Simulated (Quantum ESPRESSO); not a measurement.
# Grüneisen parameters and expansion of LiCl (Fm-3m), part 2 of 9

Wanted: mode Grüneisen parameters of LiCl and a free-energy fit over volumes.

Measurements to reproduce:
- volume expansion coefficient 131.4 1e-6/K and heat capacity C_P per formula unit 48.1 J/mol/K near room temperature (given in “High-Throughput Prediction of Finite-Temperature Properties using the Quasi-Harmonic Approximation”, 2016, arXiv:1603.06924)
- volume expansion coefficient 131.1 1e-6/K near room temperature (given in “Descriptors for thermal expansion in solids”, 2017, arXiv:1701.03966)

Quantum ESPRESSO 7.5; DFT PBE+D3(BJ), scalar-relativistic, plane waves, GBRV ultrasoft pseudopotentials.

So far. Step 2 (A first coarse run): The start is under -1.8 GPa at this level and looks like an insulator or semiconductor on this mesh.

The database entry behind the starting cell differs from later determinations by our own check (0.1 to 0.3 % short, probably kX units), so it need not match the best structure at ambient conditions.

## (3) Finding the static equilibrium

Phonons are second derivatives about a minimum, so cell and atoms are relaxed first, inside the symmetry of the start.

Input file relax.in:

```
&CONTROL
  calculation   = 'vc-relax'
  prefix        = 'x'
  outdir        = './tmp'
  pseudo_dir    = './pseudo'
  tprnfor       = .true.
  tstress       = .true.
  forc_conv_thr = 2.0d-05
  etot_conv_thr = 1.0d-07
  nstep         = 40
/
&SYSTEM
  ibrav           = 0
  nat             = 2
  ntyp            = 2
  ecutwfc         = 45.0
  ecutrho         = 270.0
  occupations     = 'fixed'
  nbnd            = 7
  vdw_corr        = 'grimme-d3'
  dftd3_version   = 4
  dftd3_threebody = .false.
/
&ELECTRONS
  conv_thr         = 1.0d-11
  mixing_beta      = 0.7
  electron_maxstep = 100
/
&IONS
/
&CELL
  press_conv_thr = 0.1
/
ATOMIC_SPECIES
 Li      6.9400  Li.upf
 Cl     35.4500  Cl.upf
CELL_PARAMETERS angstrom
     0.000000000    2.564770000    2.564770000
     2.564770000    0.000000000    2.564770000
     2.564770000    2.564770000    0.000000000
ATOMIC_POSITIONS crystal
 Li     0.000000000   0.000000000   0.000000000
 Cl     0.500000000   0.500000000   0.500000000
K_POINTS automatic
 8 8 8 0 0 0
```

The run is started by

```console
$ OMP_NUM_THREADS=1 mpirun -n 4 pw.x -nk 4 -in relax.in > relax.out
```

The log of the run:

```text
[banner, memory and clock lines left out]
Program PWSCF v.7.5

     Message from routine setup:
     using ibrav=0 with symmetry is DISCOURAGED, use correct ibrav instead

     G-vector sticks info

     bravais-lattice index     =            0
     lattice parameter (alat)  =       6.8543  a.u.
     unit-cell volume          =     227.7046 (a.u.)^3
     number of atoms/cell      =            2
     number of atomic types    =            2
     number of electrons       =        10.00
     number of Kohn-Sham states=            7
     kinetic-energy cutoff     =      45.0000  Ry
     charge density cutoff     =     270.0000  Ry
     scf convergence threshold =      1.0E-11
     mixing beta               =       0.7000
     number of iterations used =            8  plain     mixing
     energy convergence thresh.=      1.0E-07
     force convergence thresh. =      2.0E-05
     press convergence thresh. =      1.0E-01
     Exchange-correlation=  SLA  PW   PBX  PBC
                           (   1   4   3   4   0   0   0)
     nstep                     =           40

     celldm(1)=   6.854287  celldm(2)=   0.000000  celldm(3)=   0.000000
     celldm(4)=   0.000000  celldm(5)=   0.000000  celldm(6)=   0.000000

     crystal axes: (cart. coord. in units of alat)
               a(1) = (   0.000000   0.707107   0.707107 )
               a(2) = (   0.707107   0.000000   0.707107 )
               a(3) = (   0.707107   0.707107   0.000000 )

     reciprocal axes: (cart. coord. in units 2 pi/alat)
               b(1) = ( -0.707107  0.707107  0.707107 )
               b(2) = (  0.707107 -0.707107  0.707107 )
               b(3) = (  0.707107  0.707107 -0.707107 )

     PseudoPot. # 1 for Li read from file:
     ./pseudo/Li.upf
     Pseudo is Ultrasoft, Zval =  3.0
     Using radial grid of  751 points,  5 beta functions with:
                l(1) =   0
                l(2) =   0
                l(3) =   0
                l(4) =   1
                l(5) =   1
     Q(r) pseudized with 10 coefficients,  rinner =    1.150   1.150   1.150

     PseudoPot. # 2 for Cl read from file:
     ./pseudo/Cl.upf
     Pseudo is Ultrasoft + core correction, Zval =  7.0
     Using radial grid of  909 points,  6 beta functions with:
                l(1) =   0
                l(2) =   0
                l(3) =   1
                l(4) =   1
                l(5) =   2
                l(6) =   2
     Q(r) pseudized with  8 coefficients,  rinner =    1.300   1.300   1.300
                                                       1.300   1.300

     atomic species   valence    mass     pseudopotential
     Li                3.00     6.94000     Li( 1.00)
     Cl                7.00    35.45000     Cl( 1.00)

     48 Sym. Ops., with inversion, found

   Cartesian axes

     site n.     atom                  positions (alat units)
         1        Li     tau(   1) = (   0.0000000   0.0000000   0.0000000  )
         2        Cl     tau(   2) = (   0.7071068   0.7071068   0.7071068  )

     DFT-D3 Dispersion Correction (no 3-body):
       Reference C6 values for interpolation:

         atom   Coordination number   C6
         Li         0.000          2326.89
         Li         0.987           170.64
         Cl         0.000           184.69
         Cl         0.997           180.80

       Values used:

         atom   Coordination number  R0_AB[au]  C6      C8
         Li         7.072            3.303    170.64  12899.87
         Cl         5.618            2.933    180.80   7543.49

         Molecular C6 ( Ry / a.u.^6 ) =       660.25

     number of k points=    29
                       cart. coord. in units 2pi/alat
        k(    1) = (   0.0000000   0.0000000   0.0000000), wk =   0.0039062
        k(    2) = (   0.0883883   0.0883883  -0.0883883), wk =   0.0312500
        k(    3) = (   0.1767767   0.1767767  -0.1767767), wk =   0.0312500
        k(    4) = (   0.2651650   0.2651650  -0.2651650), wk =   0.0312500
        k(    5) = (  -0.3535534  -0.3535534   0.3535534), wk =   0.0156250
        k(    6) = (   0.1767767   0.0000000   0.0000000), wk =   0.0234375
        k(    7) = (   0.2651650   0.0883883  -0.0883883), wk =   0.0937500
        k(    8) = (   0.3535534   0.1767767  -0.1767767), wk =   0.0937500
        k(    9) = (  -0.2651650  -0.4419417   0.4419417), wk =   0.0937500
        k(   10) = (  -0.1767767  -0.3535534   0.3535534), wk =   0.0937500
        k(   11) = (  -0.0883883  -0.2651650   0.2651650), wk =   0.0937500
        k(   12) = (   0.0000000  -0.1767767   0.1767767), wk =   0.0468750
        k(   13) = (   0.3535534   0.0000000   0.0000000), wk =   0.0234375
        k(   14) = (   0.4419417   0.0883883  -0.0883883), wk =   0.0937500
        k(   15) = (  -0.1767767  -0.5303301   0.5303301), wk =   0.0937500
        k(   16) = (  -0.0883883  -0.4419417   0.4419417), wk =   0.0937500
[...]
Dense  grid:    16889 G-vectors     FFT dimensions: (  36,  36,  36)

     Smooth grid:     9377 G-vectors     FFT dimensions: (  30,  30,  30)

     Initial potential from superposition of free atoms

     starting charge       9.5492, renormalised to      10.0000

     negative rho (up, down):  1.577E-02 0.000E+00
     Starting wfcs are    9 randomized atomic wfcs

     per-process dynamical memory:    26.0 Mb

     Self-consistent Calculation

     iteration #  1     ecut=    45.00 Ry     beta= 0.70
     Davidson diagonalization with overlap
     ethr =  1.00E-02,  avg # of iterations =  4.2

     Threshold (ethr) on eigenvalues was too large:
     Diagonalizing with lowered threshold

     Davidson diagonalization with overlap
     ethr =  1.65E-04,  avg # of iterations =  4.0

     negative rho (up, down):  1.481E-02 0.000E+00

     total energy              =     -48.06348610 Ry
     estimated scf accuracy    <       0.01769517 Ry

     iteration #  2     ecut=    45.00 Ry     beta= 0.70
     Davidson diagonalization with overlap
     ethr =  1.77E-04,  avg # of iterations =  2.0

     negative rho (up, down):  1.456E-02 0.000E+00

     total energy              =     -48.06426647 Ry
     estimated scf accuracy    <       0.00085284 Ry

     iteration #  3     ecut=    45.00 Ry     beta= 0.70
     Davidson diagonalization with overlap
     ethr =  8.53E-06,  avg # of iterations =  5.7

     negative rho (up, down):  1.456E-02 0.000E+00

     total energy              =     -48.06454636 Ry
     estimated scf accuracy    <       0.00001287 Ry

     iteration #  4     ecut=    45.00 Ry     beta= 0.70
     Davidson diagonalization with overlap
     ethr =  1.29E-07,  avg # of iterations =  7.8

[...]
DFT-D3 Dispersion Correction (no 3-body):
       Reference C6 values for interpolation:

         atom   Coordination number   C6
         Li         0.000          2326.89
         Li         0.987           170.64
         Cl         0.000           184.69
         Cl         0.997           180.80

       Values used:

         atom   Coordination number  R0_AB[au]  C6      C8
         Li         7.649            3.303    170.64  12899.87
         Cl         5.824            2.933    180.80   7543.49

         Molecular C6 ( Ry / a.u.^6 ) =       660.25

     number of k points=    29
                       cart. coord. in units 2pi/alat
[...]
k(   22) = (   0.3602154   0.1801077  -0.0000000), wk =   0.0937500
        k(   23) = (  -0.2701615  -0.4502692   0.6303769), wk =   0.1875000
        k(   24) = (  -0.1801077  -0.3602154   0.5403231), wk =   0.0937500
        k(   25) = (  -0.1801077  -0.5403231   0.7204307), wk =   0.0937500
        k(   26) = (  -0.0900538  -0.4502692   0.6303769), wk =   0.1875000
        k(   27) = (  -0.0000000  -0.3602154   0.5403231), wk =   0.0937500
        k(   28) = (  -0.7204307   0.1801077   0.0000000), wk =   0.0468750
        k(   29) = (  -0.7204307   0.3602154   0.0000000), wk =   0.0234375

     Dense  grid:    16265 G-vectors     FFT dimensions: (  36,  36,  36)

     Smooth grid:     8801 G-vectors     FFT dimensions: (  30,  30,  30)

     Initial potential from superposition of free atoms

     starting charge       9.5492, renormalised to      10.0000

[...]
Starting wfcs are    9 randomized atomic wfcs

     per-process dynamical memory:    40.4 Mb

     Self-consistent Calculation

[...]
c_bands:  1 eigenvalues not converged
     c_bands:  1 eigenvalues not converged
     c_bands:  1 eigenvalues not converged
     c_bands:  1 eigenvalues not converged
     c_bands:  1 eigenvalues not converged
[...]
total energy              =     -48.06536779 Ry
[...]
iteration #  4     ecut=    45.00 Ry     beta= 0.70
     Davidson diagonalization with overlap
     ethr =  1.42E-07,  avg # of iterations =  4.4

[...]
total energy              =     -48.06538210 Ry
     estimated scf accuracy    <       0.00000221 Ry

     iteration #  5     ecut=    45.00 Ry     beta= 0.70
     Davidson diagonalization with overlap
     ethr =  2.21E-08,  avg # of iterations =  3.1

[...]
total energy              =     -48.06538289 Ry
     estimated scf accuracy    <       0.00000042 Ry

     iteration #  6     ecut=    45.00 Ry     beta= 0.70
     Davidson diagonalization with overlap
     ethr =  4.24E-09,  avg # of iterations =  3.4

     negative rho (up, down):  1.457E-02 0.000E+00

     total energy              =     -48.06538303 Ry
     estimated scf accuracy    <       0.00000010 Ry

     iteration #  7     ecut=    45.00 Ry     beta= 0.70
     Davidson diagonalization with overlap
     ethr =  1.02E-09,  avg # of iterations =  2.3

     negative rho (up, down):  1.456E-02 0.000E+00

     total energy              =     -48.06538306 Ry
     estimated scf accuracy    <          1.8E-09 Ry

     iteration #  8     ecut=    45.00 Ry     beta= 0.70
     Davidson diagonalization with overlap
     ethr =  1.83E-11,  avg # of iterations =  7.0

     negative rho (up, down):  1.456E-02 0.000E+00

     total energy              =     -48.06538307 Ry
     estimated scf accuracy    <          2.1E-10 Ry

     iteration #  9     ecut=    45.00 Ry     beta= 0.70
     Davidson diagonalization with overlap
     ethr =  2.14E-12,  avg # of iterations =  2.8

     negative rho (up, down):  1.456E-02 0.000E+00

     total energy              =     -48.06538307 Ry
     estimated scf accuracy    <          1.5E-12 Ry

     iteration # 10     ecut=    45.00 Ry     beta= 0.70
     Davidson diagonalization with overlap
     ethr =  1.00E-13,  avg # of iterations =  4.7

     negative rho (up, down):  1.456E-02 0.000E+00

     total energy              =     -48.06538307 Ry
     estimated scf accuracy    <          3.2E-13 Ry

     iteration # 11     ecut=    45.00 Ry     beta= 0.70
     Davidson diagonalization with overlap
     ethr =  1.00E-13,  avg # of iterations =  1.0

     negative rho (up, down):  1.456E-02 0.000E+00

     End of self-consistent calculation

          k = 0.0000 0.0000 0.0000 (  1067 PWs)   bands (ev):

[...]
k = 0.2702 0.2702-0.2702 (  1101 PWs)   bands (ev):

[...]
k = 0.1801 0.0000-0.0000 (  1102 PWs)   bands (ev):

[...]
k = 0.2702 0.0901-0.0901 (  1101 PWs)   bands (ev):

[...]
k = 0.3602 0.1801-0.1801 (  1094 PWs)   bands (ev):

[...]
k = 0.0000-0.1801 0.1801 (  1107 PWs)   bands (ev):

[...]
k = 0.3602 0.0000-0.0000 (  1094 PWs)   bands (ev):

[...]
k = 0.4503 0.0901-0.0901 (  1091 PWs)   bands (ev):

[...]
k =-0.0901-0.4503 0.4503 (  1104 PWs)   bands (ev):

[...]
k = 0.0000-0.3602 0.3602 (  1097 PWs)   bands (ev):

[...]
k = 0.5403 0.0000-0.0000 (  1094 PWs)   bands (ev):

[...]
k =-0.0901-0.6304 0.6304 (  1098 PWs)   bands (ev):

[...]
k = 0.0000-0.5403 0.5403 (  1121 PWs)   bands (ev):

[...]
k =-0.7204-0.0000 0.0000 (  1106 PWs)   bands (ev):

[...]
k = 0.3602 0.1801-0.0000 (  1090 PWs)   bands (ev):

   -41.2150 -10.9529   0.2408   1.2167   1.7994  10.8956  11.8498

          k =-0.2702-0.4503 0.6304 (  1095 PWs)   bands (ev):

   -41.2140 -10.7462  -0.3377   0.8394   1.6288  10.6874  11.5629

          k =-0.1801-0.3602 0.5403 (  1108 PWs)   bands (ev):

   -41.2136 -10.6552  -0.5945   0.7363   1.5322  10.4750  11.5144

          k =-0.1801-0.5403 0.7204 (  1084 PWs)   bands (ev):

   -41.2136 -10.6482  -0.4590   0.7638   1.2260  10.8649  11.3043

          k =-0.0901-0.4503 0.6304 (  1099 PWs)   bands (ev):

   -41.2132 -10.5544  -0.4558   0.2618   1.1836  10.8794  12.1592

          k =-0.0000-0.3602 0.5403 (  1100 PWs)   bands (ev):

   -41.2133 -10.5973  -0.2002   0.0476   1.3712  10.9925  12.1675

          k =-0.7204 0.1801 0.0000 (  1106 PWs)   bands (ev):

   -41.2130 -10.5079  -0.7618   0.5904   0.9868  10.6145  11.0596

          k =-0.7204 0.3602 0.0000 (  1084 PWs)   bands (ev):

   -41.2130 -10.5133  -0.1538  -0.1538   1.0127  11.8604  12.4150

     highest occupied, lowest unoccupied level (ev):     2.1683    8.8304

!    total energy              =     -48.06538307 Ry
     estimated scf accuracy    <          2.5E-14 Ry

     The total energy is the sum of the following terms:
     one-electron contribution =      -9.68821889 Ry
     hartree contribution      =       7.38014023 Ry
     xc contribution           =     -12.96147068 Ry
     ewald contribution        =     -32.76075480 Ry
     DFT-D3 Dispersion         =      -0.03507892 Ry

     convergence has been achieved in  11 iterations

     negative rho (up, down):  1.456E-02 0.000E+00

     Forces acting on atoms (cartesian axes, Ry/au):

     atom    1 type  1   force =     0.00000000    0.00000000    0.00000000
     atom    2 type  2   force =    -0.00000000   -0.00000000    0.00000000

     Total force =     0.000000     Total SCF correction =     0.000000

     Computing stress (Cartesian axis) and pressure

     negative rho (up, down):  1.456E-02 0.000E+00
          total   stress  (Ry/bohr**3)                   (kbar)     P=        0.03
   0.00000022  -0.00000000   0.00000000            0.03       -0.00        0.00
   0.00000000   0.00000022  -0.00000000            0.00        0.03       -0.00
   0.00000000  -0.00000000   0.00000022            0.00       -0.00        0.03

     XML data file, charge density, pseudopotentials, collected wavefunctions
```

Wall time 14 s (4 MPI ranks of Arm Neoverse V1, shared host); 55 s of CPU time.

Relaxation path:

```
step  energy less that of the first step (eV)  largest force (eV/Å)  volume (Å³)
   1                                   0.0000                0.0000        33.74
   2                                  -0.0034                0.0000        33.42
   3                                  -0.0074                0.0000        32.95
   4                                  -0.0107                0.0000        32.25
   5                                  -0.0112                0.0000        31.89
   6                                  -0.0112                0.0000        31.90
   7                                  -0.0110                0.0000        31.90
```

```
conventional cell, symmetrised  before  after  change
                         a (Å)   5.130  5.035  -1.8 %
                         b (Å)   5.130  5.035  -1.8 %
                         c (Å)   5.130  5.035  -1.8 %
              volume (Å³/atom)   16.87  15.95  -5.4 %
```

The relaxed structure:

```
Li Cl
1.0
     0.00000    2.51734    2.51734
     2.51734    0.00000    2.51734
     2.51734    2.51734    0.00000
Li Cl
1 1
Direct
  0.00000 0.00000 0.00000
  0.50000 0.50000 0.50000
```

Numbers from this step:

```
volume per atom   : 15.95 Å³
pressure          : 0.003000 GPa
gap on the k-mesh : 6.662 eV
```

After the last step pw.x solved the final cell once more on a basis chosen for it, which moves the energy without moving the atoms.

(Part 2 of 9 ends here.)

[Logs are printed without paths, hosts, clocks, repeated set-up lines and the standing remarks that a program may print on its own settings, such as how far it seeks lower states.]

[Hosts, paths, dates, database ids (printed as entryN), source tags and the programs' standing remarks are cut or masked in the printed files.]

[A step with changed settings may run another functional than the one named; its input shows which.]

[Of the runs on displaced cells, only some may be shown.]
